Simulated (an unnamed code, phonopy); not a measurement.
# CaS (Oldhamite, Fm-3m): thermal expansion from first principles

Wanted: α(T), C_P(T) and B(T) of CaS (Oldhamite) in the quasi-harmonic approximation.

Experimental results on record:
- heat capacity C_P per formula unit 47.4 J/mol/K near room temperature (given in “High-Throughput Prediction of Finite-Temperature Properties using the Quasi-Harmonic Approximation”, 2016, arXiv:1603.06924)

Method: DFT RPBE, scalar-relativistic, plane waves, PAW, in the unnamed code.

Report form: the programs' logs are mostly left out.

The database entry behind the starting cell differs from later determinations by our own check (0.1 to 0.3 % short, probably kX units), so it need not match the best structure at ambient conditions.

**1. The structure**

It takes space group Fm-3m (No. 225, cubic). The conventional cell has a = 5.686 Å, b = 5.686 Å, c = 5.686 Å, α = 90.00°, β = 90.00°, γ = 90.00°. Nearest to Ca lie 6 S at 2.84 Å. Nearest to S lie 6 Ca at 2.84 Å. Farther neighbours and most contacts between anions are not listed.

**2. Probe on a coarse mesh**

A cheap single point shows whether the cell is a metal or an insulator and how far it is from rest; that sets the k-mesh and the occupations of what follows.

input.yaml

```yaml
crystal:
  lattice:
    - [0.0, 2.843, 2.843]
    - [2.843, 0.0, 2.843]
    - [2.843, 2.843, 0.0]
  atoms:
    - { symbol: Ca, position: [0.0, 0.0, 0.0] }
    - { symbol: S, position: [0.5, 0.5, 0.5] }
kpoints:
  mp_grid: { grid: [6, 6, 6] }
hamiltonian:
  xc: rpbe
scf:
  occupations: { method: gaussian, width: 0.1 }
output:
  forces: true
  stress: true
  eigenvalues: true
```

Command:

```sh
$ dft run input.yaml --threads 4 --pin off --max-ram 8192MiB --backend cpu --events-out ev --progress --plain --runs-dir out
```

Elapsed: 0.36 s, on 4 threads of Arm Neoverse V2, shared host; peak memory 0.26 GiB.

Numbers from this step:

| Quantity | Value |
| --- | --- |
| pressure | 3.042 GPa |
| gap on the k-mesh | 2.475 eV |
| volume per atom | 22.98 Å³ |

The start is under 3.0 GPa at this level and looks like an insulator or semiconductor on this mesh.

**3. Relaxation**

The vibrations must be taken about the equilibrium of this functional, not about the starting cell, so the structure is relaxed.

input.yaml, the sections that differ from step 2:

```yaml
kpoints:
  mp_grid: { grid: [8, 8, 8] }
scf:
  occupations: { method: gaussian, width: 0.02 }
output:
  forces: true
  stress: true
  eigenvalues: true
  write_density: true
  write_potential: true
  elf: true
  volumetric_format: npy
relax:
  adjacent_minimum: "off"
  f_tol: 0.005
  max_steps: 80
  cell: { stress_tol: 0.05 }
# crystal, hamiltonian: as in step 2
```

Wall time 2.1 s (4 threads); peak memory 0.3 GiB; 6.6 s of CPU time.

Step by step:

```csv
step,energy less that of the first step (eV),largest force component (eV/Å),pressure (GPa),volume (Å³)
1,0.0000,0.0000,3.04,45.96
2,-0.0172,0.0000,-1.27,49.73
3,-0.0224,0.0000,-0.11,48.55
4,-0.0224,0.0000,0.00,48.45
5*,-0.0226,0.0000,0.00,48.45
```

Relaxation steps marked * repeat the geometry before them on a plane-wave basis chosen anew for their cell, so energy and pressure can jump there.

Forces are held to the 48 operations that the run works with; a distortion that breaks them can't arise in this run.

```csv
"conventional cell, symmetrised",before,after,change
a (Å),5.686,5.787,+1.8 %
b (Å),5.686,5.787,+1.8 %
c (Å),5.686,5.787,+1.8 %
volume (Å³/atom),22.98,24.23,+5.4 %
```

The relaxed structure:

```xyz
2
Lattice="0.0000 2.8936 2.8936 2.8936 0.0000 2.8936 2.8936 2.8936 0.0000" Properties=species:S:1:pos:R:3 pbc="T T T"
Ca    0.0000    0.0000    0.0000
S     2.8936    2.8936    2.8936
```

This step gave:

* pressure: -0.003581 GPa
* gap on the k-mesh: 2.586 eV
* volume per atom: 24.23 Å³

Valence density in the ac plane of the conventional cell at fractional y = 0.000, with atoms of Ca and S within 0.2 Å of it. It is the smooth field of the valence electrons, not physical close to the nuclei.

Values in e/Å³, 16 rows by 16 columns, each cell a mean:
```
5.6 3.4 0.9 0.2 0.2 0.5 1.0 0.8 0.6 1.0 0.8 0.3 0.2 0.4 2.1 4.9
2.5 1.3 0.4 0.1 0.2 0.4 0.7 1.0 1.0 0.9 0.5 0.2 0.1 0.2 0.8 2.1
0.5 0.3 0.1 0.1 0.1 0.2 0.4 0.5 0.6 0.4 0.2 0.1 0.1 0.1 0.2 0.4
0.2 0.1 0.1 0.1 0.1 0.1 0.2 0.2 0.2 0.2 0.1 0.1 0.1 0.1 0.1 0.2
0.3 0.3 0.2 0.1 0.1 0.1 0.1 0.2 0.2 0.1 0.1 0.1 0.1 0.1 0.2 0.3
0.8 0.6 0.4 0.2 0.1 0.1 0.4 0.9 1.1 0.6 0.2 0.1 0.1 0.2 0.5 0.8
1.0 1.0 0.6 0.3 0.1 0.3 1.3 3.4 4.0 2.2 0.6 0.1 0.2 0.4 0.9 1.0
0.3 1.0 0.8 0.3 0.2 0.5 2.5 5.6 6.4 4.0 1.1 0.2 0.2 0.6 1.0 0.6
0.6 1.0 0.8 0.3 0.2 0.4 2.1 4.9 5.6 3.4 0.9 0.2 0.2 0.5 1.0 0.8
1.0 0.9 0.5 0.2 0.1 0.2 0.8 2.1 2.5 1.3 0.4 0.1 0.2 0.4 0.7 1.0
0.6 0.4 0.2 0.1 0.1 0.1 0.2 0.4 0.5 0.3 0.1 0.1 0.1 0.2 0.4 0.5
0.2 0.2 0.1 0.1 0.1 0.1 0.1 0.2 0.2 0.1 0.1 0.1 0.1 0.1 0.2 0.2
0.2 0.1 0.1 0.1 0.1 0.1 0.2 0.3 0.3 0.3 0.2 0.1 0.1 0.1 0.1 0.2
1.1 0.6 0.2 0.1 0.1 0.2 0.5 0.8 0.8 0.6 0.4 0.2 0.1 0.1 0.4 0.9
4.0 2.2 0.6 0.1 0.2 0.4 0.9 1.0 1.0 1.0 0.6 0.3 0.1 0.3 1.3 3.4
6.4 4.0 1.1 0.2 0.2 0.6 1.0 0.6 0.3 1.0 0.8 0.3 0.2 0.5 2.5 5.6
```
Columns run along a (5.8 Å), rows up along c (5.8 Å), edges of the conventional cell, whose origin can differ from the input's. Atoms in or near the plane, at fractional coordinates: Ca at (0.00, 0.00), Ca at (0.50, 0.50), S at (0.50, 0.00), S at (0.00, 0.50).

ELF in the ac plane of the conventional cell at fractional y = 0.000, with atoms of Ca and S within 0.2 Å of it. It is the smooth field of the valence electrons, not physical close to the nuclei.

Values, 16 rows by 16 columns, each cell a mean:
```
0.82 0.85 0.59 0.14 0.50 0.83 0.79 0.41 0.27 0.67 0.85 0.72 0.20 0.34 0.79 0.83
0.82 0.71 0.32 0.08 0.45 0.79 0.85 0.79 0.77 0.84 0.84 0.66 0.17 0.17 0.57 0.79
0.38 0.24 0.07 0.05 0.30 0.64 0.79 0.83 0.84 0.82 0.73 0.47 0.11 0.05 0.17 0.34
0.21 0.19 0.15 0.09 0.13 0.30 0.45 0.50 0.51 0.48 0.38 0.18 0.08 0.11 0.17 0.20
0.73 0.70 0.58 0.32 0.09 0.05 0.08 0.14 0.15 0.11 0.06 0.05 0.18 0.47 0.66 0.72
0.85 0.85 0.79 0.58 0.15 0.07 0.32 0.59 0.63 0.47 0.17 0.06 0.38 0.73 0.84 0.85
0.57 0.77 0.85 0.70 0.19 0.24 0.71 0.85 0.84 0.80 0.47 0.11 0.48 0.82 0.84 0.67
0.11 0.57 0.85 0.73 0.21 0.38 0.82 0.82 0.79 0.84 0.63 0.15 0.51 0.84 0.77 0.27
0.27 0.67 0.85 0.72 0.20 0.34 0.79 0.83 0.82 0.85 0.59 0.14 0.50 0.83 0.79 0.41
0.77 0.84 0.84 0.66 0.17 0.17 0.57 0.79 0.82 0.71 0.32 0.08 0.45 0.79 0.85 0.79
0.84 0.82 0.73 0.47 0.11 0.05 0.17 0.34 0.38 0.24 0.07 0.05 0.30 0.64 0.79 0.83
0.51 0.48 0.38 0.18 0.08 0.11 0.17 0.20 0.21 0.19 0.15 0.09 0.13 0.30 0.45 0.50
0.15 0.11 0.06 0.05 0.18 0.47 0.66 0.72 0.73 0.70 0.58 0.32 0.09 0.05 0.08 0.14
0.63 0.47 0.17 0.06 0.38 0.73 0.84 0.85 0.85 0.85 0.79 0.58 0.15 0.07 0.32 0.59
0.84 0.80 0.47 0.11 0.48 0.82 0.84 0.67 0.57 0.77 0.85 0.70 0.19 0.24 0.71 0.85
0.79 0.84 0.63 0.15 0.51 0.84 0.77 0.27 0.11 0.57 0.85 0.73 0.21 0.38 0.82 0.82
```
Columns run along a (5.8 Å), rows up along c (5.8 Å), edges of the conventional cell, whose origin can differ from the input's. Atoms in or near the plane, at fractional coordinates: Ca at (0.00, 0.00), Ca at (0.50, 0.50), S at (0.50, 0.00), S at (0.00, 0.50).

Electrostatic potential energy in the ac plane of the conventional cell at fractional y = 0.000, with atoms of Ca and S within 0.2 Å of it. With pseudopotentials it is smooth inside the atoms' cores, unlike the true potential.

Ten even steps from '_' (-57 eV) to '@' (9 eV), each cell a mean:
```
__::**@@@@%%++======##@@@@%%==__
--++%%@@@@@@##++++**@@@@@@%%##==
##%%@@@@@@@@@@%%%%@@@@@@@@@@%%%%
@@@@@@@@@@@@@@@@@@@@@@@@@@@@@@@@
@@@@@@@@@@@@@@@@%%@@@@@@@@@@@@@@
##%%@@@@@@@@%%****##%%@@@@@@@@##
==++%%@@@@%%++::..==##@@@@@@**==
++==##@@@@##--____..**%%@@%%++==
====##@@@@%%==____::**@@@@%%++==
++**@@@@@@%%##==--++%%@@@@@@##++
%%@@@@@@@@@@%%%%##%%@@@@@@@@@@%%
@@@@@@@@@@@@@@@@@@@@@@@@@@@@@@@@
%%@@@@@@@@@@@@@@@@@@@@@@@@@@@@@@
**##%%@@@@@@@@####%%@@@@@@@@%%**
..==##@@@@@@**====++%%@@@@%%++::
__..**%%@@%%++==++==##@@@@##--__
```
Columns run along a (5.8 Å; values clipped at the 3rd and 97th percentile), rows up along c (5.8 Å), edges of the conventional cell, whose origin can differ from the input's. Atoms in or near the plane, at fractional coordinates: Ca at (0.00, 0.00), Ca at (0.50, 0.50), S at (0.50, 0.00), S at (0.00, 0.50).

The relaxation ends with a pressure of 0.00 GPa.

**4. Relaxing to small residual forces and stress**

The relaxation is repeated with tighter thresholds on force and stress, since phonons are sensitive to what is left; a change of mesh or smearing in the input moves the cell too.

input.yaml

```yaml
crystal:
  lattice:
    - [0.0, 2.893559135, 2.893559135]
    - [2.893559135, 0.0, 2.893559135]
    - [2.893559135, 2.893559135, 0.0]
  atoms:
    - { symbol: Ca, position: [0.0, 0.0, 0.0] }
    - { symbol: S, position: [0.5, 0.5, 0.5] }
kpoints:
  mp_grid: { grid: [8, 8, 8] }
hamiltonian:
  xc: rpbe
scf:
  occupations: { method: fixed }
output:
  forces: true
  stress: true
  eigenvalues: true
relax:
  adjacent_minimum: "off"
  f_tol: 0.001
  max_steps: 60
  cell: { stress_tol: 0.01 }
```

The job ended after 0.94 s (4 threads; peak memory 0.3 GiB; 2.8 s of CPU time).

Little changed from the start: no atom moved by 0.005 Å and no cell edge by 0.1 %.

Numbers from this step:

- pressure: -0.003580 GPa

The residual pressure is -0.0036 GPa, small enough for phonons.

**5. A faulty attempt**

This input was changed on purpose, to see how the program answers.

input.yaml, the sections that differ from step 4:

```yaml
scf:
  occupations: { method: fixed }
  max_iter: 80
output:
  eigenvalues: true
phonons:
  supercell: [2, 2, 2]
  qmesh: [4, 4, 4]
  thermal_expansion: {}
# crystal, kpoints, hamiltonian: as in step 4
# relax: removed
```

It took 0.03 s on 4 threads; peak memory 0.029 GiB.

The input was rejected at the start.

The program's message: “Error: invalid value for `phonons.qmesh`: set beside supercell — each asks for the run's force constants: supercell solves them in one diagonal repeat, and qmesh at the wavevectors of a mesh, each in …”

The fault put into the input: a supercell and a q mesh together.

**6. Phonons on strained cells**

Thermal expansion follows from how the free energy of the vibrations (and of the electrons in a metal) changes with strain, so the program makes strained cells, their phonons and a fit in one run.

Edit input.yaml of step 5 so:

```diff
@@ -14,3 +14,2 @@
   occupations: { method: fixed }
-  max_iter: 80
 output:
@@ -18,4 +17,5 @@
 phonons:
-  supercell: [2, 2, 2]
+  method: dfpt
   qmesh: [4, 4, 4]
+  temperatures: { t_max: 800.0, t_step: 50 }
   thermal_expansion: {}
```

Wall time 8.5 min (4 threads); peak memory 1.1 GiB; 33 min of CPU time.

Numbers from this step:

| Item | Value |
| --- | --- |
| pressure | -0.003217 GPa |
| volume expansion coefficient at 298 K | 53.42 1e-6/K |
| C_P at 298 K | 23.97 J/mol-atom/K |
| entropy at 298 K | 30.65 J/mol-atom/K |
| isothermal bulk modulus at 298 K | 47.42 GPa |
| Grüneisen parameter at 298 K | 1.609 |
| volume at 298 K | 24.65 Å³/atom |
| principal linear expansion coefficients at 298 K | 17.81, 17.81, 17.81 1e-6/K |

Strained cells of the study; zero-point energy where phonons were solved; the pressures are stresses at a fixed cutoff and can carry an offset from the finite basis. Expansion cells, by row:

```csv
cell,|a| (Å),|b| (Å),|c| (Å),V (Å³/atom),E - E_lowest (meV/atom),"pressure, compression positive (GPa)",gap (eV),zero-point energy (meV/atom)
1,4.092,4.092,4.092,24.23,0,-0.007,2.586,-
2,4.125,4.125,4.125,24.81,2.203,-1.181,2.63,-
3,4.06,4.06,4.06,23.65,2.254,1.287,2.539,-
4,4.092,4.092,4.092,24.23,0,-0.014,2.587,34.03
5,4.113,4.113,4.113,24.6,0.887,-0.762,2.614,33.22
6,4.135,4.135,4.135,24.99,3.692,-1.51,2.642,32.36
7,4.156,4.156,4.156,25.38,8.185,-2.187,2.667,31.53
8,4.178,4.178,4.178,25.78,14.37,-2.822,2.691,30.7
9,4.052,4.052,4.052,23.52,3.518,1.626,2.526,-
10,4.072,4.072,4.072,23.87,0.859,0.781,2.557,-
11,4.211,4.211,4.211,26.4,27.12,-3.721,2.724,-
```

Quasi-harmonic; a, b, c are the run's own cell vectors. Expansion, by row:

```csv
T (K),a (Å),b (Å),c (Å),alpha (deg),beta (deg),gamma (deg),cell volume (Å³/cell),alpha_a (1e-6/K),alpha_b (1e-6/K),alpha_c (1e-6/K),alpha_V (1e-6/K),C_P (J/mol-atom/K),C_V (J/mol-atom/K),S (J/mol-atom/K),B_T (GPa),B_S (GPa),Grueneisen,extrapolation,fit error (1e-6/K)
0,4.102,4.102,4.102,60,60,60,48.79,0,0,0,0,0,0,0,50.58,50.58,-,0,0
50,4.102,4.102,4.102,60,60,60,48.8,3.13,3.13,3.13,9.4,4.956,4.953,1.704,50.51,50.55,1.409,0,0.01
100,4.103,4.103,4.103,60,60,60,48.85,10.31,10.31,10.31,30.93,14.77,14.7,8.437,50.08,50.32,1.55,0,0.02
150,4.106,4.106,4.106,60,60,60,48.94,14,14,14,41.99,19.6,19.41,15.46,49.47,49.96,1.577,0,0.03
200,4.109,4.109,4.109,60,60,60,49.05,15.88,15.88,15.88,47.64,21.92,21.59,21.46,48.8,49.54,1.59,0,0.02
250,4.112,4.112,4.112,60,60,60,49.17,17.02,17.02,17.02,51.06,23.2,22.73,26.5,48.11,49.09,1.6,0,0.01
298.1,4.116,4.116,4.116,60,60,60,49.29,17.81,17.81,17.81,53.42,23.97,23.37,30.65,47.42,48.63,1.609,0,0.03
300,4.116,4.116,4.116,60,60,60,49.3,17.83,17.83,17.83,53.5,23.99,23.39,30.8,47.39,48.61,1.609,0,0.03
350,4.12,4.12,4.12,60,60,60,49.43,18.49,18.49,18.49,55.46,24.54,23.79,34.55,46.66,48.12,1.619,0,0.05
400,4.123,4.123,4.123,60,60,60,49.57,19.06,19.06,19.06,57.19,24.96,24.06,37.85,45.9,47.61,1.628,0,0.06
450,4.127,4.127,4.127,60,60,60,49.72,19.6,19.6,19.6,58.8,25.3,24.25,40.81,45.13,47.09,1.638,0,0.06
500,4.131,4.131,4.131,60,60,60,49.87,20.13,20.13,20.13,60.38,25.6,24.39,43.49,44.35,46.55,1.649,0,0.05
550,4.136,4.136,4.136,60,60,60,50.02,20.65,20.65,20.65,61.96,25.87,24.48,45.94,43.54,46,1.66,0,0.02
600,4.14,4.14,4.14,60,60,60,50.18,21.2,21.2,21.2,63.59,26.13,24.56,48.21,42.72,45.44,1.671,0,0.05
650,4.144,4.144,4.144,60,60,60,50.34,21.76,21.76,21.76,65.28,26.38,24.62,50.31,41.87,44.86,1.683,0,0.09
700,4.149,4.149,4.149,60,60,60,50.5,22.35,22.35,22.35,67.05,26.63,24.67,52.27,41.01,44.27,1.695,0,0.11
750,4.154,4.154,4.154,60,60,60,50.68,22.98,22.98,22.98,68.93,26.89,24.7,54.12,40.12,43.67,1.708,0,0.11
800,4.159,4.159,4.159,60,60,60,50.85,23.65,23.65,23.65,70.94,27.15,24.74,55.86,39.22,43.05,1.722,0,0.08
```

The expansion coefficient by temperature; values in 1e-6/K:

```csv
temperature (K),volume,principal 1
0,0,0
50,9.4,3.13
100,30.9,10.3
150,42.0,14
200,47.6,15.9
250,51.1,17.0
298,53.4,17.8
300,53.5,17.8
350,55.5,18.5
400,57.2,19.1
450,58.8,19.6
500,60.4,20.1
550,62.0,20.6
600,63.6,21.2
650,65.3,21.8
700,67.0,22.4
750,68.9,23.0
800,70.9,23.6
```

At 298 K the volume expansion is 53.4 × 10⁻⁶/K and B_T is 47.4 GPa. The program raised the cutoff to 487.2 eV by itself: with no cutoff typed, the study takes about 1.16 times the default for its relaxations and scales it with the volume for the phonons.

**7. Quasi-harmonic fit by phonopy**

This step: DFT RPBE, scalar-relativistic, plane waves, PAW (phonopy 4.10.0).

This step gave:

| Quantity | Value |
| --- | --- |
| volume expansion coefficient at 300 K | 53.42 1e-6/K |
| isothermal bulk modulus at 300 K | 47.39 GPa |
| C_P at 300 K | 24.06 J/mol-atom/K |
| Grüneisen parameter at 300 K | 1.607 |

The energy (each curve on its own zero) by volume; values in meV/atom:

```csv
volume (Å³/atom),static,F at 0 K,F at 300 K,F at 800 K
24.230,0,1.66,4.15,10.5
24.595,0.89,1.74,3.08,6.45
24.991,3.69,3.68,3.74,3.83
25.380,8.18,7.35,6.09,2.89
25.775,14.4,12.7,10.1,3.45
```

Phonopy-qha, vinet fit of F(V) at each temperature. Qha vinet, by row:

```csv
T (K),fitted volume (Å³/atom),alpha_V (1e-6/K),B_T (GPa),C_P (J/mol-atom/K),Grueneisen
100,24.42,29.08,50.07,14.29,1.457
150,24.47,41.12,49.47,19.57,1.545
200,24.52,47.28,48.8,22,1.578
250,24.59,50.9,48.11,23.28,1.595
300,24.65,53.42,47.39,24.06,1.607
350,24.72,55.41,46.66,24.6,1.618
400,24.79,57.16,45.91,25.01,1.628
450,24.86,58.79,45.14,25.34,1.638
500,24.93,60.37,44.35,25.63,1.649
550,25.01,61.97,43.54,25.9,1.66
600,25.09,63.6,42.72,26.15,1.671
650,25.17,65.29,41.88,26.4,1.683
700,25.25,67.07,41.01,26.65,1.696
750,25.34,68.95,40.13,26.9,1.709
```

Volume expansion coefficient against temperature; values in 1e-6/K:

```csv
temperature (K),"phonopy-qha, Vinet",unnamed code's own study
100,29.1,30.9
150,41.1,42.0
200,47.3,47.6
250,50.9,51.1
300,53.4,53.5
350,55.4,55.5
400,57.2,57.2
450,58.8,58.8
500,60.4,60.4
550,62.0,62.0
600,63.6,63.6
650,65.3,65.3
700,67.1,67.0
750,69.0,68.9
```

The fit gives a volume expansion of 53.4 × 10⁻⁶/K at 300 K, against 53.4 at 298 K from the study itself, whose static fit uses more cells.

**8. What came out**

- settings of these figures: RPBE, 487.2 eV, k 8×8×8, q 4×4×4
- volume expansion coefficient at 298 K: 53.42 1e-6/K
- C_P at 298 K: 23.97 J/mol-atom/K
- entropy at 298 K: 30.65 J/mol-atom/K
- isothermal bulk modulus at 298 K: 47.42 GPa
- Grüneisen parameter at 298 K: 1.609
- volume at 298 K: 24.65 Å³/atom
- principal linear expansion coefficients at 298 K: 17.81, 17.81, 17.81 1e-6/K

**Reading.** Near room temperature CaS (Oldhamite) expands by 53.4 × 10⁻⁶/K in volume by RPBE, with C_P = 24.0 J/(mol K) per mole of atoms and B_T = 47.4 GPa. C_P at room temperature is 96 % of the classical 3R an atom; C_V is 94 %, and the rest is expansion work. A measured heat capacity per formula unit near room temperature is 47.4 J/mol/K (arXiv:1603.06924); the calculated 47.9 J/mol/K differs by +1 %. The PAW files were made for PBE and are used here under another functional, for which the program regenerates the frozen cores.

[Logs are printed without paths, hosts, clocks, repeated set-up lines and the standing remarks that a program may print on its own settings, such as how far it seeks lower states.]

[Hosts, paths, dates, database ids (printed as entryN), source tags and the programs' standing remarks are cut or masked in the printed files.]

[A step with changed settings may run another functional than the one named; its input shows which.]
